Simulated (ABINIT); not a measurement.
## LiBr (Fm-3m): a self-consistent loop beyond G0W0, cycle by cycle

Wanted: G0W0 and self-consistent gaps of LiBr (Fm-3m), with the cost of the cycles.

Calculated with ABINIT 10.8.3; PBE and many-body steps on it, plane waves.

## (1) Set-up

The structure is cubic, space group Fm-3m (No. 225). Conventional cell: a = 5.501 Å, b = 5.501 Å, c = 5.501 Å, α = 90.00°, β = 90.00°, γ = 90.00°. Li has 6 Br at 2.75 Å nearest. Nearest to Br lie 6 Li at 2.75 Å. Farther neighbours and most contacts between anions are not listed.

The cell and positions come from the Crystallography Open Database and are kept as given unless a step says otherwise.

## (2) Empty states on the mesh, 4×4×4 mesh, 149 bands

This step: ABINIT 10.8.3; DFT, PBE, plane waves, norm-conserving pseudopotentials.

The sums over transitions need many empty states on a uniform mesh; this step solves for them.

Contents of run.abi:

```
acell 3*1.0 Angstrom
rprim 
  0.000000000000 2.750650000000 2.750650000000
  2.750650000000 0.000000000000 2.750650000000
  2.750650000000 2.750650000000 0.000000000000
ntypat 2
znucl 3 35
natom 2
typat 1 2
xred 
  0.000000000000 0.000000000000 0.000000000000
  0.500000000000 0.500000000000 0.500000000000
pp_dirpath "pseudos"
pseudos "Li.upf, Br.upf"
ecut 33
ngkpt 4 4 4
nshiftk 1
shiftk 0 0 0
kptopt 1
chksymbreak 0
irdden 1
istwfk *1
nband 149
prtvol 0
optdriver 6
gwr_task "HDIAGO"
paral_kgb 0
occopt 1
indata_prefix "in"
outdata_prefix "out"
tmpdata_prefix "tmp"
```

On the command line:

```sh
OMP_NUM_THREADS=1 mpirun -n 8 abinit run.abi > log
```

Log:

```text
.Version 10.8.3 of ABINIT. v10.8.2 released Aug 2026.

 Symmetries : space group Fm -3 m (#225); Bravais cF (face-center cubic)
[... echo of the input left out ...]
== DATASET  1 ==================================================================
-   mpi_nproc: 8, omp_nthreads: 1 (-1 if OMP is not activated)

--- !DatasetInfo
iteration_state: {dtset: 1, }
dimensions: {natom: 2, nkpt: 8, mband: 149, nsppol: 1, nspinor: 1, nspden: 1, mpw: 2637, }
cutoff_energies: {ecut:  33.0, pawecutdg:  -1.0, }
[...]
Direct band gap semiconductor
 Fundamental gap:     4.938 (eV)
   VBM:     0.621 (eV) at k: [ 0.0000E+00,  0.0000E+00,  0.0000E+00]
   CBM:     5.559 (eV) at k: [ 0.0000E+00,  0.0000E+00,  0.0000E+00]
 Direct gap:         4.938 (eV) at k: [ 0.0000E+00,  0.0000E+00,  0.0000E+00]

== END DATASET(S) ==============================================================
================================================================================

 -outvars: echo values of variables after computation  --------
           etotal      0.0000000000E+00
            nband         149
             nkpt           8
          spgroup         225
 [... the other variables as echoed above ...]

 Calculation completed.
```

Run time: 10 s. Hardware: 8 MPI ranks of AMD EPYC 7R43, shared host; peak memory 3.3 GiB.

This step gave:

```yaml
gap: 4.938 eV
k_of_the_valence_top: 0, 0, 0
k_of_the_conduction_bottom: 0, 0, 0
least_direct_gap: 4.938 eV
k_points_computed: 8
lowest_point_of_the_top_converged_band_above_the_valence_top: 119.2589 eV
```

On this mesh the gap is 4.938 eV.

The density comes from a self-consistent run that is not shown.

## (3) Screening, 4×4×4 mesh, 141 bands, screening to 190.5 eV

The RPA dielectric matrix is built and inverted for each q.

This step: RPA screening on PBE, plane waves, norm-conserving pseudopotentials.

Edit run.abi of step 2 so:

```diff
@@ -20,10 +20,11 @@
 chksymbreak 0
-irdden 1
 istwfk *1
-nband 149
-prtvol 0
-optdriver 6
-gwr_task "HDIAGO"
-paral_kgb 0
 occopt 1
+irdwfk 1
+optdriver 3
+nband 141
+ecuteps 7
+inclvkb 2
+awtr 1
+symchi 1
 indata_prefix "in"
```

Log:

```text
.Version 10.8.3 of ABINIT. v10.8.2 released Aug 2026.

 Symmetries : space group Fm -3 m (#225); Bravais cF (face-center cubic)
[... echo of the input left out ...]
== DATASET  1 ==================================================================
-   mpi_nproc: 8, omp_nthreads: 1 (-1 if OMP is not activated)

--- !DatasetInfo
iteration_state: {dtset: 1, }
dimensions: {natom: 2, nkpt: 8, mband: 141, nsppol: 1, nspinor: 1, nspden: 1, mpw: 2637, }
cutoff_energies: {ecut:  33.0, pawecutdg:  -1.0, }
electrons: {nelect:   1.00000000E+01, charge:   0.00000000E+00, occopt:   1.00000000E+00, tsmear:   1.00000000E-02, }

 SCREENING: Calculation of the susceptibility and dielectric matrices

 Based on a program developped by R.W. Godby, V. Olevano, G. Onida, and L. Reining.
 Incorporated in ABINIT by V. Olevano, G.-M. Rignanese, and M. Torrent.
.Using double precision arithmetic ; gwpc =  8

[... cell and pseudopotentials left out ...]
--------------------------------------------------------------------------------

 ==== K-mesh for the wavefunctions ====
 Number of points in the irreducible wedge :     8
[... list of points left out ...]
 Together with 48 symmetry operations and time-reversal symmetry
 yields    64 points in the full Brillouin Zone.

 ==== Q-mesh for the screening function ====
 Number of points in the irreducible wedge :     8
[... list of points left out ...]
 Together with 48 symmetry operations and time-reversal symmetry
 yields    64 points in the full Brillouin Zone.

 setmesh: FFT mesh size selected  =    27x   27x   27
          total number of points  =        19683

 vcoul_init : cutoff-mode = AUXILIARY_FUNCTION
 q-points for optical limit:   1
     1)      0.000010    0.000020    0.000030

- screening: taking advantage of time-reversal symmetry
- Maximum band index for partially occupied states nbvw = 5
- Remaining bands to be divided among processors   nbcw = 136
- Number of bands treated by each node ~17

 Number of electrons calculated from density =   10.0000; Expected =   10.0000
 average of density, n =  0.035601
 r_s =    1.8857
 omega_plasma =   18.2008 [eV]

 calculating chi0 at frequencies [eV] :
  1    0.000000E+00    0.000000E+00
  2    0.000000E+00    1.820075E+01

--------------------------------------------------------------------------------
  q-point number  1        q = ( 0.000000, 0.000000, 0.000000) [r.l.u.]
--------------------------------------------------------------------------------
[... chi0 elements left out ...]
 For q-point:  0.000010 0.000020 0.000030
  dielectric constant =   3.3401
  dielectric constant without local fields =   3.9516

  Average fulfillment of the sum rule on Im[epsilon] for q-point    1 :     90.95  [%]
[... wings left out ...]
  q-point number  2        q = ( 0.250000, 0.000000, 0.000000) [r.l.u.]
--------------------------------------------------------------------------------
[... chi0 elements left out ...]
  Average fulfillment of the sum rule on Im[epsilon] for q-point    2 :     96.61  [%]

 [... 6 further q-points ...]
```

Run time: 7.9 s. Hardware: 8 MPI ranks; peak memory 1.2 GiB.

This step gave:

```yaml
eps_infinity_with_local_fields_on_this_mesh_along_the_program_s_q_direction: 3.340
the_same_without_local_fields: 3.952
plasma_frequency: 18.20 eV
plane_waves_in_the_screening_matrix: 259
```

Local fields lower ε∞ by 15 %. On a Γ-centred mesh this coarse the value itself is usually too large, while a short band sum pulls it down.

## (4) G0W0

The self-energy is evaluated for the states that the input lists, and the levels follow from it, in one-shot runs by the linearised quasiparticle equation.

This step: G0W0 on PBE, plane waves, norm-conserving pseudopotentials.

Edit run.abi of step 3 so:

```diff
@@ -23,8 +23,15 @@
 irdwfk 1
-optdriver 3
+optdriver 4
 nband 141
+gwcalctyp 0
+ecutsigx 33
+symsigma 1
+nkptgw 1
+kptgw 
+  0.0000000000 0.0000000000 0.0000000000
+bdgw 
+  3 9
 ecuteps 7
-inclvkb 2
-awtr 1
-symchi 1
+irdscr 1
+ppmodel 1
 indata_prefix "in"
```

Log:

```text
.Version 10.8.3 of ABINIT. v10.8.2 released Aug 2026.

 Symmetries : space group Fm -3 m (#225); Bravais cF (face-center cubic)
[... echo of the input left out ...]
== DATASET  1 ==================================================================
-   mpi_nproc: 8, omp_nthreads: 1 (-1 if OMP is not activated)

--- !DatasetInfo
iteration_state: {dtset: 1, }
dimensions: {natom: 2, nkpt: 8, mband: 141, nsppol: 1, nspinor: 1, nspden: 1, mpw: 2637, }
cutoff_energies: {ecut:  33.0, pawecutdg:  -1.0, }
electrons: {nelect:   1.00000000E+01, charge:   0.00000000E+00, occopt:   1.00000000E+00, tsmear:   1.00000000E-02, }

 SIGMA: Calculation of the GW corrections

 Based on a program developped by R.W. Godby, V. Olevano, G. Onida, and L. Reining.
 Incorporated in ABINIT by V. Olevano, G.-M. Rignanese, and M. Torrent.
.Using double precision arithmetic ; gwpc =  8

[... cell and pseudopotentials left out ...]
--------------------------------------------------------------------------------

 ==== K-mesh for the wavefunctions ====
 Number of points in the irreducible wedge :     8
[... list of points left out ...]
 Together with 48 symmetry operations and time-reversal symmetry
 yields    64 points in the full Brillouin Zone.

 ==== Q-mesh for screening function ====
 Number of points in the irreducible wedge :     8
[... list of points left out ...]
 Together with 48 symmetry operations and time-reversal symmetry
 yields    64 points in the full Brillouin Zone.

 vcoul_init : cutoff-mode = AUXILIARY_FUNCTION
 q-points for optical limit:   1
     1)      0.000010    0.000020    0.000030
 setmesh: FFT mesh size selected  =    40x   40x   40
          total number of points  =        64000

 Number of electrons calculated from density =   10.0000; Expected =   10.0000
 average of density, n =  0.035601
 r_s =    1.8857
 omega_plasma =   18.2008 [eV]

 === KS Band Gaps ===
  >>>> For spin  1
   Minimum direct gap =   4.9381 [eV], located at k-point      :   0.0000  0.0000  0.0000
   Fundamental gap    =   4.9381 [eV], Top of valence bands at :   0.0000  0.0000  0.0000
                                       Bottom of conduction at :   0.0000  0.0000  0.0000
 SIGMA fundamental parameters:
 PLASMON POLE MODEL  1
 number of plane-waves for SigmaX                 2637
 number of plane-waves for SigmaC and W            259
 number of plane-waves for wavefunctions          2637
 number of bands                                   141
 number of independent spin polarizations            1
 number of spinorial components                      1
 number of k-points in IBZ                           8
 number of q-points in IBZ                           8
 number of symmetry operations                      48
 number of k-points in BZ                           64
 number of q-points in BZ                           64
 number of frequencies for dSigma/dE                 9
 frequency step for dSigma/dE [eV]                0.25
 number of omega for Sigma on real axis              0
 max omega for Sigma on real axis  [eV]           0.00
 zcut for avoiding poles [eV]                     0.10

 EPSILON^-1 parameters (SCR file):
 dimension of the eps^-1 matrix on file            259
 dimension of the eps^-1 matrix used               259
 number of plane-waves for wavefunctions          2637
 number of bands                                   141
 number of q-points in IBZ                           8
 number of frequencies                               2
 number of real frequencies                          1
 number of imag frequencies                          1

 matrix elements of self-energy operator (all in [eV])

 Perturbative Calculation

--- !SelfEnergy_ee
iteration_state: {dtset: 1, }
kpoint     : [   0.000,    0.000,    0.000, ]
spin       : 1
KS_gap     :    4.938
QP_gap     :    7.073
Delta_QP_KS:    2.135
data: !SigmaeeData |
     Band     E0 <VxcDFT>   SigX SigC(E0)      Z dSigC/dE  Sig(E)    E-E0       E
        3   0.621 -13.199 -16.749   1.706   0.805  -0.242 -14.684  -1.485  -0.864
        4   0.621 -13.199 -16.749   1.706   0.805  -0.242 -14.684  -1.485  -0.864
        5   0.621 -13.199 -16.749   1.706   0.805  -0.242 -14.684  -1.485  -0.864
        6   5.559  -8.498  -4.276  -3.448   0.839  -0.191  -7.848   0.650   6.209
        7  11.140  -8.410  -3.721  -3.725   0.832  -0.202  -7.608   0.803  11.943
        8  11.140  -8.410  -3.721  -3.725   0.832  -0.202  -7.608   0.803  11.943
        9  11.140  -8.410  -3.721  -3.725   0.832  -0.202  -7.608   0.803  11.943

== END DATASET(S) ==============================================================
================================================================================

 -outvars: echo values of variables after computation  --------
           etotal      0.0000000000E+00
            nband         141
             nkpt           8
          spgroup         225
 [... the other variables as echoed above ...]

 Calculation completed.
```

Run time: 5.8 s. Hardware: 8 MPI ranks; peak memory 1.1 GiB.

Numbers from this step:

```yaml
g0w0_gap_on_the_points_computed: 7.073 eV
starting_gap_on_the_mesh: 4.938 eV
k_of_the_valence_top: 0, 0, 0
k_of_the_conduction_bottom: 0, 0, 0
z_at_the_valence_top: 0.805
z_at_the_conduction_bottom: 0.839
least_direct_g0w0_gap_on_the_computed_points: 7.073 eV
```

The gap on the mesh goes from 4.94 eV to 7.07 eV, a correction of +2.13 eV.

## (5) QSGW, cycle 1

This step: QSGW on PBE, plane waves, norm-conserving pseudopotentials.

Edit run.abi of step 4 so:

```diff
@@ -25,10 +25,24 @@
 nband 141
-gwcalctyp 0
+gwcalctyp 28
 ecutsigx 33
-symsigma 1
-nkptgw 1
+symsigma 0
+nkptgw 8
 kptgw 
   0.0000000000 0.0000000000 0.0000000000
+  0.2500000000 0.0000000000 0.0000000000
+  0.5000000000 0.0000000000 0.0000000000
+  0.2500000000 0.2500000000 0.0000000000
+  0.5000000000 0.2500000000 0.0000000000
+  -0.2500000000 0.2500000000 0.0000000000
+  0.5000000000 0.5000000000 0.0000000000
+  -0.2500000000 0.5000000000 0.2500000000
 bdgw 
-  3 9
+  1 15
+  1 15
+  1 15
+  1 15
+  1 15
+  1 15
+  1 15
+  1 15
 ecuteps 7
@@ -36,2 +50,3 @@
 ppmodel 1
+rhoqpmix 0.3
 indata_prefix "in"
```

Log:

```text
.Version 10.8.3 of ABINIT. v10.8.2 released Aug 2026.

 Symmetries : space group Fm -3 m (#225); Bravais cF (face-center cubic)
[... echo of the input left out ...]
== DATASET  1 ==================================================================
-   mpi_nproc: 8, omp_nthreads: 1 (-1 if OMP is not activated)

--- !DatasetInfo
iteration_state: {dtset: 1, }
dimensions: {natom: 2, nkpt: 8, mband: 141, nsppol: 1, nspinor: 1, nspden: 1, mpw: 2637, }
cutoff_energies: {ecut:  33.0, pawecutdg:  -1.0, }
electrons: {nelect:   1.00000000E+01, charge:   0.00000000E+00, occopt:   1.00000000E+00, tsmear:   1.00000000E-02, }

 SIGMA: Calculation of the GW corrections

 Based on a program developped by R.W. Godby, V. Olevano, G. Onida, and L. Reining.
 Incorporated in ABINIT by V. Olevano, G.-M. Rignanese, and M. Torrent.
.Using double precision arithmetic ; gwpc =  8

[... cell and pseudopotentials left out ...]
--------------------------------------------------------------------------------

 ==== K-mesh for the wavefunctions ====
 Number of points in the irreducible wedge :     8
[... list of points left out ...]
 Together with 48 symmetry operations and time-reversal symmetry
 yields    64 points in the full Brillouin Zone.

 ==== Q-mesh for screening function ====
 Number of points in the irreducible wedge :     8
[... list of points left out ...]
 Together with 48 symmetry operations and time-reversal symmetry
 yields    64 points in the full Brillouin Zone.

 vcoul_init : cutoff-mode = AUXILIARY_FUNCTION
 q-points for optical limit:   1
     1)      0.000010    0.000020    0.000030
 setmesh: FFT mesh size selected  =    40x   40x   40
          total number of points  =        64000

 Number of electrons calculated from density =   10.0000; Expected =   10.0000
[...]
QP_gap     :   10.301
Delta_QP_KS:    2.921
data: !SigmaeeData |
     Band     E_DFT   <VxcDFT>   E(N-1)  <Hhartree>   SigX  SigC[E(N-1)]    Z     dSigC/dE  Sig[E(N)]  DeltaE  E(N)_pert E(N)_diago
[...]
--- !SelfEnergy_ee
iteration_state: {dtset: 1, }
kpoint     : [  -0.250,    0.500,    0.250, ]
spin       : 1
KS_gap     :    9.153
QP_gap     :   12.205
Delta_QP_KS:    3.052
data: !SigmaeeData |
     Band     E_DFT   <VxcDFT>   E(N-1)  <Hhartree>   SigX  SigC[E(N-1)]    Z     dSigC/dE  Sig[E(N)]  DeltaE  E(N)_pert E(N)_diago
[...]
14    21.697    -8.167    21.697    29.864    -2.126    -5.397     1.000     0.000    -7.523     0.644    22.341    22.355
       15    21.697    -8.167    21.697    29.864    -2.126    -5.396     1.000     0.000    -7.523     0.644    22.341    22.356

 New Fermi energy :        9.397073E-02 Ha ,    2.557074E+00 eV
 New Exchange energy :    -4.050858E+00 Ha ,   -1.102295E+02 eV

 === QP Band Gaps ===
  >>>> For spin  1
   Minimum direct gap =   7.5590 [eV], located at k-point      :   0.0000  0.0000  0.0000
   Fundamental gap    =   7.5590 [eV], Top of valence bands at :   0.0000  0.0000  0.0000
                                       Bottom of conduction at :   0.0000  0.0000  0.0000

 writing QP data on file : out_QPS

 Convergence of QP corrections
 >>>>> For spin  1 <<<<<
.  kptgw no:  1; Maximum DeltaE = (  -9.114  -0.005) for band index:  1
.  kptgw no:  2; Maximum DeltaE = (  -9.120   0.022) for band index:  1
.  kptgw no:  3; Maximum DeltaE = (  -9.127   0.017) for band index:  1
[...]
.  kptgw no:  7; Maximum DeltaE = (  -9.116   0.018) for band index:  1
.  kptgw no:  8; Maximum DeltaE = (  -9.132   0.016) for band index:  1

== END DATASET(S) ==============================================================
================================================================================

 -outvars: echo values of variables after computation  --------
           etotal      0.0000000000E+00
            nband         141
             nkpt           8
          spgroup         225
 [... the other variables as echoed above ...]

 Calculation completed.
```

The job ended after 2.4 min (8 MPI ranks; peak memory 2.3 GiB).

This step gave:

| Item | Value |
| --- | --- |
| quasiparticle gap on the mesh | 7.559 eV |
| gap of the density functional on the mesh | 4.938 eV |
| k of the valence top | 0, 0, 0 |
| k of the conduction bottom | 0, 0, 0 |
| Z at the valence top | 1 |
| Z at the conduction bottom | 1 |
| least direct quasiparticle gap on the computed points | 7.559 eV |

Against G0W0 in ABINIT (4×4×4 mesh, 141 bands, screening to 190.5 eV, Godby-Needs plasmon pole), the gap moves by +0.486 eV.

(Continued in part 2 of 3.)

[Paths, hosts, dates, memory and timing lines, banners, echoed tables and standing remarks are left out of the program output.]

[Logs are printed without paths, hosts, clocks, repeated set-up lines and the standing remarks that a program may print on its own settings, such as how far it seeks lower states.]

[Runs of the session that timed out or met a known fault of the program may be left out.]

[Hosts, paths, dates, database ids (printed as entryN), source tags and the programs' standing remarks are cut or masked in the printed files.]

[G0W0 gaps are taken among the corrected bands and points alone; a level outside them can change the order at an edge.]

[Where the unnamed code stands beside ABINIT at settings called matched, ABINIT's density can come from a denser mesh and the files from another edition; pairs whose starting gaps differed by over 0.03 eV were left out, so agreement reads better than it is.]
